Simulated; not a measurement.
# BaZrO3 (Pm-3m): how G0W0 depends on its starting point

Aim: G0W0 for BaZrO3 (Pm-3m) on several starting functionals, at one mesh, band count and screening cutoff.

Main program and level: unnamed code; G0W0 on several functionals, plane waves, PAW.

In doubt: masses and optical values from hybrid runs of this build are listed as unsure (steps 3, 4), which bears on the screening that GW takes from such a start.

**1. Starting point**

Symmetry: Pm-3m, No. 221, cubic system. Conventional cell: a = 4.191 Å, b = 4.191 Å, c = 4.191 Å, α = 90.00°, β = 90.00°, γ = 90.00°. Nearest to Ba lie 12 O at 2.96 Å. Nearest to Zr lie 6 O at 2.10 Å. Nearest to O lie 2 Zr at 2.10 Å and 4 Ba at 2.96 Å. Farther neighbours and most contacts between anions are not listed.

Coordinates:

```cif
data_structure
_symmetry_space_group_name_H-M 'Pm-3m'
_symmetry_Int_Tables_number 221
_cell_length_a 4.1913
_cell_length_b 4.1913
_cell_length_c 4.1913
_cell_angle_alpha 90.000
_cell_angle_beta 90.000
_cell_angle_gamma 90.000
_cell_volume 73.63
loop_
_atom_site_label
_atom_site_type_symbol
_atom_site_symmetry_multiplicity
_atom_site_Wyckoff_symbol
_atom_site_fract_x
_atom_site_fract_y
_atom_site_fract_z
_atom_site_occupancy
Ba1 Ba 1 a 0.00000 0.00000 0.00000 1
Zr1 Zr 1 b 0.50000 0.50000 0.50000 1
O1 O 3 c 0.00000 0.50000 0.50000 1
```

The cell and positions come from the Crystallography Open Database and are kept as given unless a step says otherwise. Spin-orbit coupling is left out unless a step names it. The default PAW set here is soft_2. Its files were made with PBE.

**2. G0W0 on PBE**

G0W0 replaces the xc potential by the self-energy, built once from these orbitals. Only a window of levels is corrected, while the sums run over the empty bands that the input names.

This step: G0W0 on PBE, plane waves, PAW.

input.yaml

```yaml
crystal:
  lattice:
    - [4.19134, 0.0, 0.0]
    - [0.0, 4.19134, 0.0]
    - [0.0, 0.0, 4.19134]
  atoms:
    - { symbol: Ba, position: [0.0, 0.0, 0.0] }
    - { symbol: Zr, position: [0.5, 0.5, 0.5] }
    - { symbol: O, position: [0.0, 0.5, 0.5] }
    - { symbol: O, position: [0.5, 0.0, 0.5] }
    - { symbol: O, position: [0.5, 0.5, 0.0] }
kpoints:
  mp_grid: { grid: [4, 4, 4] }
hamiltonian:
  xc: pbe
scf:
  occupations: { method: fixed }
gw:
  n_empty_bands: 472
  ecut_chi: 200.0
  qp_bands: [v2, c2]
  qp_kpoints: band_edges
  screening: { model: contour_deformation }
```

Launch:

```console
> dft run input.yaml --threads 3 --pin off --max-ram 64512MiB --backend cuda --events-out ev --progress --plain --runs-dir out --devices 1 --max-vram 24GiB  # rebuilt from the run's record
```

Numbers of over 12 decimals in the logs are rounded to 6 here.

What it wrote:

```text
GPUs: using 1 of 1 available (devices: 1).
Engine: dft, x86_64-unknown-linux-gnu
Pseudopotentials: kind: paw
Pseudopotential: Ba, paw, valence charge 10, recommended cutoff 420 eV (normal), Ba.paw
Pseudopotential: Zr, paw, valence charge 12, recommended cutoff 420 eV (normal), Zr.paw
Pseudopotential: O, paw, valence charge 6, recommended cutoff 420 eV (normal), O.paw
Functional definition: PBE
  parameter kappa = 0.804
  parameter beta = 0.066725
  exchange = pbe_x(kappa = kappa, mu = beta*pi^2/3)
  correlation = pbe_c(beta = beta)
device memory: the entry about to start is reckoned to put 0.6 GiB on a device that reports 76.8 GiB free (of which the cap on the GPU budget leaves the run 24.0 GiB)
GPU FFT provider: cuFFT
GPU libraries: cuBLAS 13.8.1, cuFFT 12.4.0, cuSOLVER 12.3.2
Crystal: 5 atoms, lattice volume = 73.631 Å³
Basis set: ecut = 420 eV, 1419 PW (Γ)
Bands: 25, of which v1, the nominal top of the filled ones, is band 20 counted from 1 (19 counted from 0)
Symmetry: 48 space group operations
Space group: Pm-3m (ITA 221), of the structure as read, at distance tolerance 4.2e-5 Å
k-points: 10 of 64
Non-local potential: Ba, projectors of the file, l = 0: 3, l = 1: 2, l = 2: 2, l = 3: 2
Non-local potential: Zr, projectors of the file, l = 0: 3, l = 1: 2, l = 2: 2, l = 3: 2
Non-local potential: O, projectors of the file, l = 0: 2, l = 1: 2, l = 2: 1
PAW form: soft (Blöchl's): semilocal exchange-correlation on the pseudo side does not see the compensation charge
PAW one-centre angular grid: Ba, 194 points (default); XC on 64 Gauss nodes
PAW one-centre angular grid: Zr, 590 points (default); XC on 64 Gauss nodes
PAW one-centre angular grid: O, 110 points (default); XC on 64 Gauss nodes
Initial density: superposition of atomic densities (neutral atoms: chi_scale 0, normalization atom), corrected by the library's trained network
Initial wavefunctions: pseudopotential atomic-orbital guess
GPU buffer pool allocated for 27000 grid points (all kernels)
GPU transforms: local potential and band sums: pruned to the plane-wave sphere, on 30×30×30
Functional: x = pbe(κ = 0.804, μ = 0.219515), c = pbe(β = 0.066725)
SCF iter   1: F=—  HF=-11844.660327 eV  |F-HF|=—  |Δ(HF+E_count)|=         —  Δρ=6.78e-4  dr2=9.52e-5  ethr=1.77e-3  ⟨swp⟩=4.1  Hψ=1090  notcnv=0  defer=22
preconditioner: auto → Resta (q_TF=auto, 2.464 Å⁻¹)  ε∞=3.7  [insulator: Δε(μ)=3.227 eV  Ē_g=16.153 eV  n_scr=18 (ndim 8)  ℏωp=26.7 eV  f_vac=0.000  ε∞_Penn≈3.7]
SCF iter   2: F=—  HF=-11844.660562 eV  |F-HF|=—  |Δ(HF+E_count)|=   2.36e-4  Δρ=4.15e-4  dr2=5.18e-5  ethr=2.38e-7  ⟨swp⟩=3.0  Hψ=618  notcnv=0  defer=26
SCF iter   3: F=—  HF=-11844.660684 eV  |F-HF|=—  |Δ(HF+E_count)|=   1.21e-4  Δρ=2.40e-4  dr2=2.74e-5  ethr=1.29e-7  ⟨swp⟩=2.0  Hψ=390  notcnv=0  defer=27
SCF iter   4: F=—  HF=-11844.660690 eV  |F-HF|=—  |Δ(HF+E_count)|=   6.12e-6  Δρ=6.33e-5  dr2=1.45e-6  ethr=6.86e-8  ⟨swp⟩=2.0  Hψ=333  notcnv=0  defer=27
SCF iter   5: F=—  HF=-11844.660692 eV  |F-HF|=—  |Δ(HF+E_count)|=   1.87e-6  Δρ=1.48e-5  dr2=1.23e-7  ethr=3.63e-9  ⟨swp⟩=2.2  Hψ=413  notcnv=0  defer=29
SCF iter   6: F=-11844.660692 eV  HF=-11844.660692 eV  |F-HF|=4.03e-9  |Δ(HF+E_count)|=   1.68e-8  Δρ=2.87e-6  dr2=6.47e-9  ethr=2.50e-10  ⟨swp⟩=9.0  Hψ=1066  notcnv=0
SCF 1 converged in 6 iterations: F = -11844.660692 eV  dr2 = 6.47e-9
  greatest PAW one-centre occupation: 0.995 electrons in one spin orbital (limit 2), on the Zr atom at site 1 (counted from 0), in its partial waves of l = 0
device memory: the entry about to start is reckoned to put 0.7 GiB on a device that reports 73.7 GiB free (of which the cap on the GPU budget leaves the run 24.0 GiB)
NSCF: frozen V_eff on 10 k-points, pencils in batches of 32, up to order 100
the band table was solved once the SCF had ended and its energy, with any forces and stress, was formed, with the checks that follow a solve (1141 applications of the Hamiltonian). They found nothing against the state; the energy, forces and stress were not computed again (output.eigenvalues in the input reference)
device memory: the entry about to start is reckoned to put 4.3 GiB on a device that reports 73.3 GiB free (of which the cap on the GPU budget leaves the run 24.0 GiB)
NSCF: frozen V_eff on 10 k-points
G₀W₀ screening: q 1/10
[... further progress lines ...]
SCF converged after 6 iterations
Free energy (F): -11844.660692 eV
Harris-Foulkes:  -11844.660692 eV  (|F-HF|=4.03e-9)
Internal energy: -11844.660692 eV  (E = F + TS)
E sigma→0 (E₀):  -11844.660692 eV
Fermi energy:    9.832809 eV
--- Per-component energies (eV) ---
  E_band       = -90.941181
  E_kinetic    = 1034.061787
  E_local      = -1940.215959  (includes V_loc(G=0)·N_el)
  E_nonlocal   = 275.947523
  E_hartree    = 688.064428
  E_xc         = -556.321668
  E_vxc        = -615.808301  (∫ρ·V_xc dr)
  E_paw        = -8652.427179  (= ΣΔE_a)
  E_vpaw       = -221.060337  (= ΣTr[D̂ρ^β])
  E_aug_tail   = 0.007366  (compensation charges beyond the density's cutoff)
  E_ewald      = -2693.776990
  E_smearing   = -0.000000  (= −TS)
  E_closure    = -0.000000  (closes the sum)
  Σ components = -11844.660692   (vs F -11844.660692, Δ=0.00e0)
--- Band table (eV; the first three rows and the last of 10) ---
  k-point 0: bands = [... 16 lower, 8.8343, 9.6370, 9.6370, 9.6370, 13.0668, 13.0668, 13.0668, 14.5816, ... 1 higher]
  k-point 1: bands = [... 16 lower, 8.4886, 8.5865, 9.4899, 9.4899, 13.2353, 14.2512, 14.2512, 15.4179, ... 1 higher]
  k-point 2: bands = [... 16 lower, 8.1127, 8.1947, 9.4072, 9.4072, 13.4330, 15.5478, 15.5478, 16.3475, ... 1 higher]
  k-point 9: bands = [... 16 lower, 7.3392, 9.8328, 9.8328, 9.8328, 15.9012, 15.9012, 15.9012, 16.8255, ... 1 higher]
--- G₀W₀: contour deformation, 6 samples at zero and on the imaginary axis and 1 off it, 64 q-points, 472 empty bands' worth ---
  eigenvalues of the whole cell's RPA ε∞ on this k-mesh (on a slab, of 1 + 4πα/V) = 4.7339, 4.7339, 4.7339; static W/v taken at q = 0 is 0.211241
  bands read: the sum over 492 bands ends inside a degenerate multiplet in 3 slots, whose members it reads at an even weight; the widest, k=0: bands 492 to 494 (counted from 1) at 1/3 each
  gw.qp_kpoints: band_edges: 8 of 10 stored k-points solved, in 1 pass; an edge of the gap read off the rows below is read off those points alone
    valence top: of the k-points left out ik 3 came nearest to being solved in a further pass, in band 19 (counted from 1, as in the quasiparticle table): it holds the edge there only if its correction is more favourable than any solved in that band by at least 0.548 eV; those differ by 0.164 eV
    conduction bottom: of the k-points left out ik 3 came nearest to being solved in a further pass, in band 21 (counted from 1, as in the quasiparticle table): it holds the edge there only if its correction is more favourable than any solved in that band by at least 1.145 eV; those differ by 0.371 eV
    ik  band        ε_KS         Σx   Σc(E_QP)       V_xc       Z   E_QP_lin       E_QP  E_QP is
     0    19      9.6370   -26.4403     4.3608   -21.2626  0.7500     8.8109     8.8200  root
     0    20      9.6370   -26.4403     4.3608   -21.2626  0.7500     8.8109     8.8200  root
     0    21     13.0668    -9.5629    -4.8757   -15.1695  0.8120    13.8029    13.7977  root
     0    22     13.0668    -9.5629    -4.8757   -15.1695  0.8120    13.8029    13.7977  root
     1    19      9.4899   -26.4630     4.3835   -21.2396  0.7508     8.6404     8.6501  root
     1    20      9.4899   -26.4630     4.3835   -21.2396  0.7508     8.6404     8.6501  root
     1    21     13.2353    -9.7662    -4.9801   -15.5204  0.8095    14.0155    14.0094  root
     1    22     14.2512   -11.1355    -4.9431   -16.9231  0.7939    15.1039    15.0957  root
     2    19      9.4072   -26.6002     4.4371   -21.3041  0.7511     8.5380     8.5483  root
     2    20      9.4072   -26.6002     4.4371   -21.3041  0.7511     8.5380     8.5483  root
     2    21     13.4330   -10.0640    -5.1213   -16.0176  0.8058    14.2728    14.2654  root
     2    22     15.5478   -12.5469    -5.4757   -19.0368  0.7692    16.5786    16.5619  root
     4    19      9.1804   -26.6134     4.4270   -21.2895  0.7536     8.2724     8.2836  root
     4    20      9.3957   -24.8501     4.2966   -19.7310  0.7415     8.5628     8.5731  root
     4    21     14.4845   -11.5322    -5.1166   -17.5613  0.7886    15.4072    15.3969  root
     4    22     15.5327   -12.7079    -5.3515   -19.0613  0.7693    16.5503    16.5345  root
     5    19      9.0648   -26.8005     4.4991   -21.3746  0.7540     8.1259     8.1381  root
     5    20      9.7849   -25.3642     4.3098   -20.2764  0.7418     8.9982     9.0069  root
     5    21     15.5397   -12.8707    -5.2955   -19.1633  0.7684    16.5523    16.5367  root
     5    22     15.5397   -12.8707    -5.2955   -19.1633  0.7684    16.5523    16.5367  root
     7    19      9.3031   -24.6951     4.2959   -19.5622  0.7417     8.4552     8.4662  root
     7    20      9.4067   -24.7713     4.3026   -19.6553  0.7410     8.5833     8.5934  root
     7    21     15.1078   -11.6974    -5.1858   -17.8145  0.7827    16.0509    16.0390  root
     7    22     15.7646   -11.2933    -5.2630   -17.4687  0.7800    16.6891    16.6769  root
     8    19      9.3560   -24.7951     4.3043   -19.6652  0.7415     8.5199     8.5304  root
     8    20      9.8090   -25.4282     4.3100   -20.3473  0.7418     9.0296     9.0381  root
     8    21     15.8659   -11.9839    -5.2335   -18.1691  0.7742    16.8313    16.8176  root
     8    22     15.8659   -11.9839    -5.2335   -18.1691  0.7742    16.8313    16.8176  root
     9    19      9.8328   -25.4957     4.3108   -20.4220  0.7417     9.0616     9.0698  root
     9    20      9.8328   -25.4957     4.3108   -20.4220  0.7417     9.0616     9.0698  root
     9    21     15.9012    -7.5861    -4.4779   -12.6896  0.8267    16.5305    16.5269  root
     9    22     15.9012    -7.5861    -4.4779   -12.6896  0.8267    16.5305    16.5269  root
```

Wall time 13 s (1 × NVIDIA H100 80GB HBM3 (shared by 3 runs) with 3 threads of AMD EPYC 7R13 (Zen 3), shared host); peak memory 1.6 GiB.

Numbers from this step:

| Item | Value |
| --- | --- |
| bands summed | 492 |
| RPA ε∞ on this mesh (eigenvalues) | 4.734, 4.734, 4.734 |
| plane waves in the screening matrix | 461 |
| q-points in the mesh | 64 |
| G0W0 gap on the mesh | 4.728 eV |
| k of the valence top | -0.5, -0.5, -0.5 |
| k of the conduction bottom | 0, 0, 0 |
| starting gap on the mesh | 3.234 eV |
| Z at the valence top | 0.7417 |
| Z at the conduction bottom | 0.8120 |
| least direct G0W0 gap on the computed points | 4.978 eV |

The gap on the mesh goes from 3.23 eV to 4.73 eV, a correction of +1.49 eV. Between the two edge states, bare exchange in place of the xc potential would open the gap by 10.68 eV, and correlation takes back 9.19 eV.

**3. G0W0 on HSE06**

The same correction from a different start measures what one shot leaves open.

This step: G0W0 on HSE06, plane waves, PAW.

input.yaml: that of step 2 with these lines changed.

```diff
@@ -14,3 +14,3 @@
 hamiltonian:
-  xc: pbe
+  xc: hse06
 scf:
```

What it wrote:

```text
GPUs: using 1 of 1 available (devices: 1).
[...]
davidson cushion auto → on  (no smearing: the cushion is to keep the highest requested band from converging to the state above it; pin scf.eigensolver.cushion to override)
[...]
GPU FFT provider: cuFFT
GPU libraries: cuBLAS 13.8.1, cuFFT 12.4.0, cuSOLVER 12.3.2
Crystal: 5 atoms, lattice volume = 73.631 Å³
Basis set: ecut = 420 eV, 1419 PW (Γ)
Bands: 25, of which v1, the nominal top of the filled ones, is band 20 counted from 1 (19 counted from 0)
Symmetry: 48 space group operations
[...]
k-points: 10 of 64
[...]
GPU buffer pool allocated for 27000 grid points (all kernels)
[...]
SCF iter   1: F=—  HF=-11844.659262 eV  |F-HF|=—  |Δ(HF+E_count)|=         —  Δρ=9.57e-4  dr2=3.34e-4  ethr=1.77e-3  ⟨swp⟩=2.0  Hψ=1851  notcnv=0
[...]
SCF iter   2: F=-11844.660543 eV  HF=-11844.660453 eV  |F-HF|=8.96e-5  |Δ(HF+E_count)|=   1.19e-3  Δρ=4.28e-4  dr2=6.19e-5  ethr=8.34e-7  ⟨swp⟩=8.5  Hψ=1180  notcnv=0  defer=12
SCF 1 stopped early in 2 iterations: F = -11844.660543 eV  dr2 = 6.19e-5
[...]
GPU FFT provider: cuFFT
GPU libraries: cuBLAS 13.8.1, cuFFT 12.4.0, cuSOLVER 12.3.2
[...]
GPU buffer pool allocated for 27000 grid points (all kernels)
[...]
Free energy (F): -11851.475844 eV
Frozen-core exchange: fock
[...]
Internal energy: -11851.475844 eV  (E = F + TS)
E sigma→0 (E₀):  -11851.475844 eV
Fermi energy:    8.803301 eV
[...]
--- Band table (eV; the first three rows and the last of 10) ---
  k-point 0: bands = [... 16 lower, 7.7203, 8.5341, 8.5341, 8.5341, 13.5159, 13.5159]
  k-point 1: bands = [... 16 lower, 7.3806, 7.4640, 8.3638, 8.3638, 13.7059, 14.7691]
  k-point 2: bands = [... 16 lower, 6.9908, 7.0828, 8.2585, 8.2585, 13.9323, 16.2140]
  k-point 9: bands = [... 16 lower, 6.1563, 8.8033, 8.8033, 8.8033, 16.4120, 16.4120]
  guard bands above this table: 3 of the run's 25 bands. The solve was not asked for them (output.publish_guard_bands: true or output.eigenvalues: true publishes all)
[...]
0    19      8.5341   -26.3764     3.8995   -22.3257  0.7846     8.3826     8.3829  root
     0    20      8.5341   -26.3764     3.8995   -22.3257  0.7846     8.3826     8.3829  root
     0    21     13.5159    -9.1757    -4.6018   -14.2467  0.8401    13.9866    13.9851  root
     0    22     13.5159    -9.1757    -4.6018   -14.2467  0.8401    13.9866    13.9851  root
     1    19      8.3638   -26.4063     3.9189   -22.3242  0.7851     8.2004     8.2007  root
     1    20      8.3638   -26.4063     3.9189   -22.3242  0.7851     8.2004     8.2007  root
     1    21     13.7059    -9.3728    -4.6924   -14.5539  0.8379    14.1964    14.1947  root
     1    22     14.7691   -10.5535    -4.6802   -15.7823  0.8263    15.3200    15.3177  root
[...]
9    19      8.8033   -25.5299     3.8810   -21.5147  0.7784     8.6689     8.6691  root
     9    20      8.8033   -25.5299     3.8810   -21.5147  0.7784     8.6689     8.6691  root
     9    21     16.4120    -7.3849    -4.2002   -12.0125  0.8521    16.8405    16.8393  root
     9    22     16.4120    -7.3849    -4.2002   -12.0125  0.8521    16.8405    16.8393  root
```

Run time: 27 s. Hardware: 1 × NVIDIA H100 80GB HBM3 (shared by 3 runs) with 3 threads; peak memory 1.9 GiB; 38 s of CPU time.

This step gave:

| Quantity | Value |
| --- | --- |
| bands summed | 492 |
| RPA ε∞ on this mesh (eigenvalues) | 3.768, 3.768, 3.768 |
| plane waves in the screening matrix | 461 |
| q-points in the mesh | 64 |
| G0W0 gap on the mesh | 5.316 eV |
| k of the valence top | -0.5, -0.5, -0.5 |
| k of the conduction bottom | 0, 0, 0 |
| starting gap on the mesh | 4.713 eV |
| Z at the valence top | 0.7784 |
| Z at the conduction bottom | 0.8401 |
| least direct G0W0 gap on the computed points | 5.602 eV |

Against the run with 4×4×4 mesh, 472 empty bands, screening to 200 eV on PBE, the gap moves by +0.59 eV, while the start moved by +1.48 eV.

**4. G0W0 on PBE0**

This step: G0W0 on PBE0, plane waves, PAW.

input.yaml: that of step 3 with these lines changed.

```diff
@@ -14,3 +14,3 @@
 hamiltonian:
-  xc: hse06
+  xc: pbe0
 scf:
```

What it wrote:

```text
GPUs: using 1 of 1 available (devices: 1).
[...]
GPU FFT provider: cuFFT
GPU libraries: cuBLAS 13.8.1, cuFFT 12.4.0, cuSOLVER 12.3.2
Crystal: 5 atoms, lattice volume = 73.631 Å³
Basis set: ecut = 420 eV, 1419 PW (Γ)
Bands: 25, of which v1, the nominal top of the filled ones, is band 20 counted from 1 (19 counted from 0)
Symmetry: 48 space group operations
[...]
k-points: 10 of 64
[...]
1    21     14.0706    -9.3528    -4.5800   -14.1577  0.8465    14.2958    14.2954  root
     1    22     15.1468   -10.5227    -4.5651   -15.3667  0.8358    15.4262    15.4257  root
[...]
9    19      8.4123   -25.5332     3.7431   -21.9173  0.7897     8.5394     8.5396  root
     9    20      8.4123   -25.5332     3.7431   -21.9173  0.7897     8.5394     8.5396  root
     9    21     16.7739    -7.3777    -4.0957   -11.6403  0.8599    16.9410    16.9408  root
     9    22     16.7739    -7.3777    -4.0957   -11.6403  0.8599    16.9410    16.9408  root
[key lines of the parts left out:]
Free energy (F): -11850.448774 eV
Fermi energy:    8.412296 eV
```

It took 38 s on 1 × NVIDIA H100 80GB HBM3 (shared by 3 runs) with 3 threads; peak memory 1.9 GiB; 47 s of CPU time.

Numbers from this step:

```yaml
bands_summed: 492
rpa_eps_infinity_on_this_mesh_eigenvalues: 3.570, 3.570, 3.570
plane_waves_in_the_screening_matrix: 461
g0w0_gap_on_the_mesh: 5.544 eV
k_of_the_valence_top: -0.5, -0.5, -0.5
k_of_the_conduction_bottom: 0, 0, 0
starting_gap_on_the_mesh: 5.466 eV
least_direct_g0w0_gap_on_the_computed_points: 5.830 eV
```

Against the run with 4×4×4 mesh, 472 empty bands, screening to 200 eV on HSE06, the gap moves by +0.23 eV, while the start moved by +0.75 eV.

**5. Side by side**

All on the 4×4×4 mesh with 472 empty bands and screening to 200 eV. Times are wall times on 1 × NVIDIA H100 80GB HBM3 (shared by 3 runs) with 3 threads of AMD EPYC 7R13 (Zen 3), shared host, good to a factor of about two.

```csv
start,starting gap (eV),shift (eV),G0W0 gap (eV),RPA ε∞ (harmonic mean),"Z (valence, conduction)",time
PBE,3.23,+1.49,4.73,4.73,"0.74, 0.81",13 s
HSE06,4.71,+0.60,5.32,3.77,"0.78, 0.84",27 s
PBE0,5.47,+0.08,5.54,3.57,"0.79, 0.85",38 s
```

How the two edges are built up, in eV (the quasiparticle level is the starting level plus Σx plus Σc less Vxc):

```csv
run,edge,start,Σx,Σc,Vxc,Z,QP
PBE,valence top,9.83,-25.50,4.31,-20.42,0.74,9.07
PBE,conduction bottom,13.07,-9.56,-4.88,-15.17,0.81,13.80
HSE06,valence top,8.80,-25.53,3.88,-21.51,0.78,8.67
HSE06,conduction bottom,13.52,-9.18,-4.60,-14.25,0.84,13.99
PBE0,valence top,8.41,-25.53,3.74,-21.92,0.79,8.54
PBE0,conduction bottom,13.88,-9.16,-4.49,-13.85,0.85,14.08
```

For a hybrid start, Vxc holds its share of exact exchange.

**6. Summary of results**

| Item | Value |
| --- | --- |
| G0W0@PBE | 4.73 eV (start 3.23 eV) |
| G0W0@HSE06 | 5.32 eV (start 4.71 eV) |
| G0W0@PBE0 | 5.54 eV (start 5.47 eV) |
| known limits | not at the basis limit; no spin-orbit coupling; coarse k mesh |

In words: The starting gaps span 2.23 eV and the G0W0 gaps 0.82 eV. Between PBE and PBE0, 0.82 eV of the 2.23 eV survives, 37 %. PBE0 screens less than PBE (ε∞ 3.57 against 4.73). Of the 0.82 eV by which its G0W0 gap is higher, the correlation part gives +0.95 eV, and exchange with the one-particle terms, which follow the orbitals, −0.14 eV. The smallest correction, +0.08 eV, is on PBE0, the start nearest to reproducing itself. Bands and cutoff are finite, so the gap is not at the basis limit. The miss can reach some tenths of an eV and take either sign; the mesh is an error of its own. The 4×4×4 mesh is coarse for this cell (its supercell is 17 Å along the shortest edge). The RPA ε∞ on it, from the PBE start, is 4.73; such meshes misread the long-range screening, most where the gap is narrow. This is the ideal cubic cell; many perovskites, halides above all, are cubic only on average, and local tilts or off-centring can widen the gap. The many-body steps are scalar-relativistic: spin-orbit coupling is not in them.

[Paths, hosts, dates, memory and timing lines, banners, echoed tables and standing remarks are left out of the program output.]

[Logs are printed without paths, hosts, clocks, repeated set-up lines and the standing remarks that a program may print on its own settings, such as how far it seeks lower states.]

[Runs of the session that timed out or met a known fault of the program may be left out.]

[Cells called generated may have been cut or substituted from an entry of the Crystallography Open Database or the Materials Project.]

[Hosts, paths, dates, database ids (printed as entryN), source tags and the programs' standing remarks are cut or masked in the printed files.]
